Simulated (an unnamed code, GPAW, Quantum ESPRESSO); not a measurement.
# Bilayer T-SnS2: surface electronic structure, part 7 of 9

Aim: the bands that angle-resolved photoemission would see on bilayer T-SnS2, and the vacuum level.

unnamed code, Quantum ESPRESSO 7.5 and GPAW 26.7.0; DFT, PBEsol, plane-wave PAW, default files, scalar-relativistic (the session's first sound run).

So far, gap on the k-mesh (eV): 1.36 in steps 3, 4, 5 and 6.

### Step 10. GPAW, plane waves

This step: DFT, PBEsol, PAW datasets of GPAW, plane waves, scalar-relativistic (GPAW 26.7.0).

GPAW, with its own PAW datasets and plane waves, is a further check on the main run's cell.

run.py

```python
import json
import numpy as np
from ase import Atoms
from ase.parallel import paropen
from gpaw import GPAW, PW, FermiDirac, Mixer, MixerDif, setup_paths

setup_paths.insert(0, '.')
atoms = Atoms(['S', 'Sn', 'S', 'S', 'Sn', 'S'],
              cell=[[3.623382, 0.0, -0.0], [-1.811691, 3.137941, -0.0], [-0.0, -0.0, 24.091539]],
              scaled_positions=[[0.333333, 0.666667, 0.677964], [0.666667, 0.333333, 0.616726], [-0.0, 0.0, 0.555402], [0.666667, 0.333333, 0.444594], [0.333333, 0.666667, 0.383327], [0.0, -0.0, 0.322]],
              pbc=(True, True, True))
params = dict(mode=PW(420),
              xc='PBEsol',
              kpts={'size': (12, 12, 1), 'gamma': True},
              occupations=FermiDirac(0.02),
              nbands=-9,
              maxiter=200,
              txt='gs.txt',
              mixer=Mixer(0.05, 8, 80))
atoms.calc = calc = GPAW(**params)
atoms.get_potential_energy()
ef = calc.get_fermi_level()
nk, ns = len(calc.get_ibz_k_points()), calc.get_number_of_spins()
out = dict(free=atoms.get_potential_energy(force_consistent=True), ef=ef, nel=calc.get_number_of_electrons(), cell=atoms.cell[:], frac=atoms.get_scaled_positions(wrap=False),
           eig=[[calc.get_eigenvalues(k, s) for k in range(nk)] for s in range(ns)], forces=atoms.get_forces(apply_constraint=False))
out['v'] = calc.get_electrostatic_potential().mean(axis=(0, 1))
out['site_potential'] = calc.get_atomic_electrostatic_potentials()
dos = calc.dos(shift_fermi_level=False)
e = ef + np.arange(-30, 12, 0.05)
out['e'], out['dos'] = e - ef, dos.raw_dos(e, width=0.12)
kpts = [[0.333333, 0.333333, 0.0], [0.316667, 0.316667, 0.0], [0.3, 0.3, 0.0], [0.283333, 0.283333, 0.0], ..., [0.35, 0.3, 0.0]]  # list cut here
bands = calc.fixed_density(kpts=kpts, symmetry='off', txt='bands.txt', convergence={'bands': -2})
out['band_e'] = [[bands.get_eigenvalues(k, s) for k in range(len(kpts))] for s in range(ns)]
bands.write('bands.gpw', mode='all')
with paropen('out.json', 'w') as f:
    json.dump(out, f, default=lambda a: a.tolist())
```

Run with:

```
$ gpaw-setup -f PBEsol S > setup.log
$ gpaw-setup -f PBEsol Sn > setup.log
$ OMP_NUM_THREADS=1 mpirun -n 4 gpaw python run.py > run.log
```

Numbers of over 12 decimals in the logs are rounded to 6 here.

Output:

```text
__  _  _
 | _ |_)|_||  |
 |__||  | ||/\| - 26.7.0

units:  Angstrom and eV
cores:  4
OpenMP: True

Versions:

Paths:

Git-hashes:

OMP_NUM_THREADS: 1

Environment variables:
  GPAW_CPUPY:          False
  GPAW_DEBUG:          False
  GPAW_MPI_BACKEND:    cgpaw
  GPAW_MPI_OPTIONS:    None
  GPAW_NO_C_EXTENSION: False
  GPAW_NO_GPU_MPI:     False
  GPAW_TRACE:          False
  GPAW_USE_GPUS:       False

Input parameters:
  mode=PW(ecut=420.0),
  kpts=MonkhorstPack(size=(12, 12, 1), gamma=True),
  maxiter=200,
  mixer=Pulay(name='pulay', nmaxold=8, beta=0.05, weight=80, sigma=0.015, g_ss=None),
  nbands=-9,
  occupations=Occupations(name='fermi-dirac', width=0.02, fixmagmom=False),
  xc=XC(name='PBEsol')

Diagonalizing LCAO Hamiltonian
Converting LCAO to pw mode

         S

            Sn

       S

            S
         Sn

       S

Atoms  # Å, Bohr magnetons
|   | symbol |         x |        y |         z |    initial magnetic moments |
|---|--------|-----------|----------|-----------|-----------------------------|
| 0 |      S | -0.000002 | 2.091962 | 16.333196 | ( 0.0000,  0.0000,  0.0000) |
| 1 |     Sn |  1.811693 | 1.045979 | 14.857878 | ( 0.0000,  0.0000,  0.0000) |
| 2 |      S |  0.000000 | 0.000000 | 13.380489 | ( 0.0000,  0.0000,  0.0000) |
| 3 |      S |  1.811693 | 1.045979 | 10.710954 | ( 0.0000,  0.0000,  0.0000) |
| 4 |     Sn | -0.000002 | 2.091962 |  9.234937 | ( 0.0000,  0.0000,  0.0000) |
| 5 |      S |  0.000000 | 0.000000 |  7.757476 | ( 0.0000,  0.0000,  0.0000) |

Unit cell  # Å
| periodic |         x |         y |         z |   lengths |     angles |
|----------|-----------|-----------|-----------|-----------|------------|
|      yes |  3.623382 |  0.000000 | -0.000000 |  3.623382 |  90.000000 |
|      yes | -1.811691 |  3.137941 | -0.000000 |  3.623382 |  90.000000 |
|      yes | -0.000000 | -0.000000 | 24.091539 | 24.091539 | 119.999999 |

Number of symmetries: 1
Symmetry operations  # r_c * U_cc + t_c -> r_c
|   | kind |            matrix            |
|---|------|------------------------------|
| 0 |  E   |  1, 0, 0,  0, 1, 0,  0, 0, 1 |

BZ-sampling:
  Number of BZ points: 144
  Number of IBZ points: 74

  Monkhorst-Pack size: [12, 12, 1]
  Monkhorst-Pack shift: [0.041667, 0.041667, 0.0]

K-points  # in reciprocal-cell coordinates
|     |                                coordinates |     weight |
|-----|--------------------------------------------|------------|
|   0 | ( -0.00000000,  -0.00000000,   0.00000000) | 0.00694444 |
|   1 | ( -0.00000000,   0.08333333,   0.00000000) | 0.01388889 |
|   2 | ( -0.00000000,   0.16666667,   0.00000000) | 0.01388889 |
|   3 | ( -0.00000000,   0.25000000,   0.00000000) | 0.01388889 |
|   4 | ( -0.00000000,   0.33333333,   0.00000000) | 0.01388889 |
|   5 | ( -0.00000000,   0.41666667,   0.00000000) | 0.01388889 |
|   6 | ( -0.00000000,   0.50000000,   0.00000000) | 0.00694444 |
|   7 | (  0.08333333,  -0.41666667,   0.00000000) | 0.01388889 |
|   8 | (  0.08333333,  -0.33333333,   0.00000000) | 0.01388889 |
|   9 | (  0.08333333,  -0.25000000,   0.00000000) | 0.01388889 |
| ... |                                            |            |
|  73 | (  0.50000000,   0.50000000,   0.00000000) | 0.00694444 |

Plane wave coefficients: 5418
Cutoff: 420.0 eV

Spin-components: 1 (collinear spins)
Bands:           35
Projectors:      32
Spin-degeneracy: 2
Datatype:        complex128

  Storage: CPU
  Wave functions: 219_673_440 bytes (54_918_360 per core)
  Projectors: 163_185_984 bytes (40_796_496 per core)

Parallelization:
  kpt:    4
  domain: 1
  band:   1

Density:
  Valence electrons: 52.0
  Components: 1
  Grid points: [ 18  18 120]
  Charge: 0.0  # |e|

Potential:
  Grid points: [ 18  18 120]

species:
  S:
    name:    Sulfur
    Z:       16.0
    valence: 6
    core:    10
    charge:  0.0  # [|e|]
    compensation charges:
      type: gauss
      rc: 0.24  # [Å]
      lmax: 2
    cutoffs:
      filter: 1.77  # [Å]
      core: 1.66  # [Å]
    projectors
    | kind |    occ | energy [eV] | rcut [Å] |
    |------|--------|-------------|----------|
    |   3s |  2.000 |     -17.192 |    0.974 |
    |   3p |  4.000 |      -6.978 |    0.979 |
    |    s |        |      10.020 |    0.974 |
    |    p |        |      20.234 |    0.979 |
    |    d |        |       0.000 |    0.900 |

    Using partial waves for S as LCAO basis

  Sn:
    name:    Tin
    Z:       50.0
    valence: 14
    core:    36
    charge:  0.0  # [|e|]
    compensation charges:
      type: gauss
      rc: 0.38  # [Å]
      lmax: 2
    cutoffs:
      filter: 2.23  # [Å]
      core: 2.35  # [Å]
    projectors
    | kind |    occ | energy [eV] | rcut [Å] |
    |------|--------|-------------|----------|
    |   5s |  2.000 |     -10.584 |    1.201 |
    |   5p |  2.000 |      -3.711 |    1.270 |
    |   4d | 10.000 |     -25.798 |    1.185 |
    |    s |        |      16.628 |    1.201 |
    |    p |        |      23.501 |    1.270 |
    |    d |        |       1.413 |    1.185 |

    Using partial waves for Sn as LCAO basis

Reference energy: -379232.604010  # eV

eigensolver:
  PPCG
  Converge bands: occupied
  niter=2

density mixing:
  Pulay-Mixer
  Linear mixing parameters: 0.05
  Old densities: 8
  Fourier metric: weight=80, sigma=0.015

occupation numbers:
  Fermi-Dirac:
    width: 0.0200  # eV

poisson solver:
  ecut: 3360.0  # eV

xc functional:
  name: PBEsol with 2 nearest neighbor stencil

convergence criteria:
- Maximum [total energy] change in last 3 cyles: 0.0005 eV / valence electron
- Maximum integral of absolute [dens]ity change: 0.0001 electrons / valence electron
- Maximum integral of absolute [eigenst]ate change: 4e-08 eV^2 / valence electron
maximum number of iterations: 200

SCF iterations
|iter     |      energy | eigst |  dens |
|---------|-------------|-------|-------|
|iter:   1|  -29.472612 | +0.21 |       |
|iter:   2|  -29.361247 | -1.45 | -1.16 |
|iter:   3|  -28.864313 | -2.02 | -1.21 |
|iter:   4|  -28.744194 | -1.87 | -1.39 |
|iter:   5|  -28.687134 | -2.44 | -1.63 |
|iter:   6|  -28.712032 | -2.56 | -1.87 |
|iter:   7|  -28.691815c| -3.63 | -2.03 |
|iter:   8|  -28.678405 | -3.24 | -2.24 |
|iter:   9|  -28.677949c| -4.30 | -2.89 |
|iter:  10|  -28.677926c| -5.66 | -3.14 |
|iter:  11|  -28.677934c| -5.70 | -3.27 |
|iter:  12|  -28.677945c| -6.29 | -3.63 |
|iter:  13|  -28.677942c| -6.65 | -3.85 |
|iter:  14|  -28.677946c| -7.21 | -3.96 |
|iter:  15|  -28.677948c| -7.20 | -4.13c|
|iter:  16|  -28.677948c| -7.54c| -4.56c|

Converged in 16 steps
Energy contributions relative to reference atoms: (reference = -379232.604010)

Energy contributions:
  Kinetic:          43.963648
  Coulomb:         -39.936191
  Zero:              0.107595
  External:          0.000000
  Xc:              -32.813000
  Entropy:          -0.000000
  Spinorbit:         0.000000
  ----------------------------
  Free energy:     -28.677948
  Extrapolated:    -28.677948

dipole moment: (-11.634883, -20.149935, 0.003392)  # |e|*Ang

Fermi level: -0.261
Eigenvalues  # (at kpt = [-0.000, -0.000, 0.000])
| band index |      eig [eV] | occ [0-2] |
|------------|---------------|-----------|
|          0 |       -21.913 |     2.000 |
|        ... |               |           |
|         18 |        -1.769 |     2.000 |
|         19 |        -1.642 |     2.000 |
|         20 |        -1.642 |     2.000 |
|         21 |        -1.510 |     2.000 |
|         22 |        -1.337 |     2.000 |
|         23 |        -1.337 |     2.000 |
|         24 |        -1.223 |     2.000 |
|         25 |        -1.223 |     2.000 |
|         26 |         1.147 |     0.000 |
|         27 |         1.914 |     0.000 |
|         28 |         2.524 |     0.000 |
|         29 |         2.645 |     0.000 |
|         30 |         4.182 |     0.000 |
|         31 |         4.182 |     0.000 |
|         32 |         4.288 |     0.000 |
|         33 |         4.288 |     0.000 |
|         34 |         5.153 |     0.000 |

Gap: 1.369 eV
Transition (v -> c):
  (s=0, k=2, n=25, [-0.00, 0.17, 0.00]) -> (s=0, k=67, n=26, [0.50, -0.00, 0.00])
Direct/indirect transitions are different
Direct gap: 1.600 eV
Transition at: (s=0, k=67, n=25, [0.50, -0.00, 0.00])

Forces  # eV/Ang
|        x |        y |        z |
|----------|----------|----------|
|  0.00000 | -0.00002 |  0.04940 |  # S    0
| -0.00002 |  0.00001 |  0.07613 |  # Sn   1
|  0.00001 | -0.00001 |  0.03403 |  # S    2
| -0.00001 |  0.00001 | -0.03795 |  # S    3
|  0.00002 | -0.00001 | -0.07067 |  # Sn   4
| -0.00000 |  0.00001 | -0.05104 |  # S    5

  Forces:   0.402  #

Max RSS: 392.250  # MiB
```

Numbers from this step:

* free energy: -28.68 eV
* Fermi energy: -0.2608 eV
* gap on the k-mesh: 1.369 eV
* ionisation potential, upper face: 6.658 eV
* upper vacuum level less the lowest empty level (Kohn–Sham affinity): 5.288 eV
* ionisation potential, lower face: 6.658 eV

A(k,E), total over k along the path and E. Zero: valence-band maximum.

Ten even steps from '0' (0.0 eV⁻¹) to '9' (10.1 eV⁻¹), each cell a mean:
```
001111333334444201110000022000
000000001310000222122322300000
000000000022022000000000000000
000000000001210000000000000000
001112323321112221000000000000
211110000001110001210000002322
000000000000000000013211120000
000000000000000000000111100000
000000000000000000000000000000
000001111122322221110000000000
222321224568985323334444432222
422112343244135631111111133334
011113310431112354200000000010
000121014200000111444333210000
002201232000000021011222332200
321232310000000001100000012233
544222000000000000120000000246
111110000000000000002221122320
000000001111111110000011100000
000000222111111112200000000000
000012100000000000031000000000
001210000000000000001321000000
```
Columns: k along the path (Å⁻¹) from 0 to 2.74; rows upwards: E (eV) from -6.85 to 5.45.

Peaks of A(k,E) at the labelled points: for each region the eleven nearest the zero at most, each over 6 % of that point's highest, and the highest may be left out; weight and spread sum the levels within three half widths or 0.3 eV, so near peaks share levels. Peaks of the spectral function, the first 40 of 92 rows:

```csv
point,weight on,E (eV),A (1/eV),weight near the peak,rms spread of levels (eV)
K,total,-4.07,7.654,3,0.073
K,total,-3.91,12.57,4,0.152
K,total,-3.65,7.25,5,0.243
K,total,-3.37,13.06,3,0.129
K,total,-1.21,6.606,1,0
K,total,-0.87,12.45,2,0.009
K,total,-0.43,6.414,1,0
K,total,2.57,7.639,2,0.048
K,total,2.67,7.72,2,0.048
K,top,-4.07,2.679,0.897,0.08
K,top,-3.91,3.454,1.302,0.165
K,top,-3.65,2.811,1.42,0.226
K,top,-3.37,3.245,0.895,0.138
K,top,-1.21,1.843,0.277,0
K,top,-0.85,4.322,0.686,0.004
K,top,-0.43,1.374,0.21,0
K,top,2.67,4.034,0.645,0.015
K,middle,-4.07,3.279,1.269,0.075
K,middle,-3.91,5.273,1.588,0.144
K,middle,-3.65,2.405,1.974,0.247
K,middle,-3.37,5.353,1.141,0.123
K,middle,-1.21,2.575,0.388,0
K,middle,-0.87,5.26,0.84,0.009
K,middle,-0.43,2.856,0.446,0
K,middle,2.57,2.724,0.706,0.048
K,middle,2.67,2.697,0.706,0.048
Γ,total,-4.75,6.179,1,0
Γ,total,-1.59,6.317,1,0
Γ,total,-0.65,14.86,5,0.097
Γ,total,-0.53,15.76,5,0.097
Γ,total,-0.41,9.69,9,0.209
Γ,total,-0.23,15.64,5,0.105
Γ,total,-0.11,15.19,5,0.105
Γ,total,2.25,6.294,1,0
Γ,total,3.03,6.421,1,0
Γ,total,3.63,7.247,2,0.06
Γ,total,3.75,7.356,2,0.06
Γ,top,-4.75,2.122,0.344,0
Γ,top,-1.59,1.906,0.302,0
Γ,top,-0.65,4.004,1.321,0.101
```

The planar mean, electrostatic potential oscillates, so the rows of the table below give means over windows of 1 Å about each position, cut where the curve ends. Its maxima inside the range that stand out by 2 % of the span (Å: eV): 8.4: -4.43, 10.0: -4.47, 12.0: 5.49, 14.1: -4.48, 15.7: -4.48. Its minima: 7.7: -12.8, 9.2: -16.0, 10.7: -12.8, 13.4: -12.9, 14.9: -16.1, 16.4: -12.8.

From the valence-band maximum. Planar mean, electrostatic potential against z; means over each step:

z (Å), planar mean, electrostatic potential (eV) and a bar from the least value:
```
        0        6.7 ##############################
        1        6.7 ##############################
        2        6.7 ##############################
        3        6.7 ##############################
        4        6.7 ##############################
        5        6.7 ##############################
        6        6.4 ##############################
        7        1.6 ######################
        8       -8.6 ######
        9      -11.7 #
       10       -7.3 ########
       11       -6.0 ##########
       12        4.9 ###########################
       13       -4.7 ############
       14       -7.2 ########
       15      -12.4 
       16       -8.3 ######
       17        0.2 ####################
       18        6.3 #############################
       19        6.6 ##############################
       20        6.6 ##############################
       21        6.7 ##############################
       22        6.7 ##############################
       23        6.7 ##############################
```

The DOS has structure finer than the step of the table below, so its rows give means over 1 eV, whole bins alone (the curve runs from -22.2 to 5 eV). Peaks (eV: height): -20.7: 72.5, -11.1: 8.96, -0.4: 8.73.

The DOS by E, zero at the valence-band maximum; means over each step:

```csv
E (eV),DOS (states/eV/cell)
-21,19.8
-20,0.226
-19,0
-18,0
-17,0
-16,0
-15,0
-14,0.338
-13,1.37
-12,2.88
-11,3.40
-10,0
-9,0
-8,0
-7,1.78
-6,1.55
-5,1.14
-4,2.80
-3,3.56
-2,3.87
-1,5.48
0,3.82
1,0.0848
2,1.84
3,2.07
4,0.291
```

Levels are drawn here with a half width of 0.05 eV, so heights of A(k,E) don't compare between steps with other widths.

(Part 7 of 9 ends here.)

[Logs are printed without paths, hosts, clocks, repeated set-up lines and the standing remarks that a program may print on its own settings, such as how far it seeks lower states.]

[Hosts, paths, dates, database ids (printed as entryN), source tags and the programs' standing remarks are cut or masked in the printed files.]

[Maps of the electrostatic potential energy from the unnamed code leave out the sawtooth potential of an applied field or a dipole correction, so their vacuum need not be flat; work functions include it.]
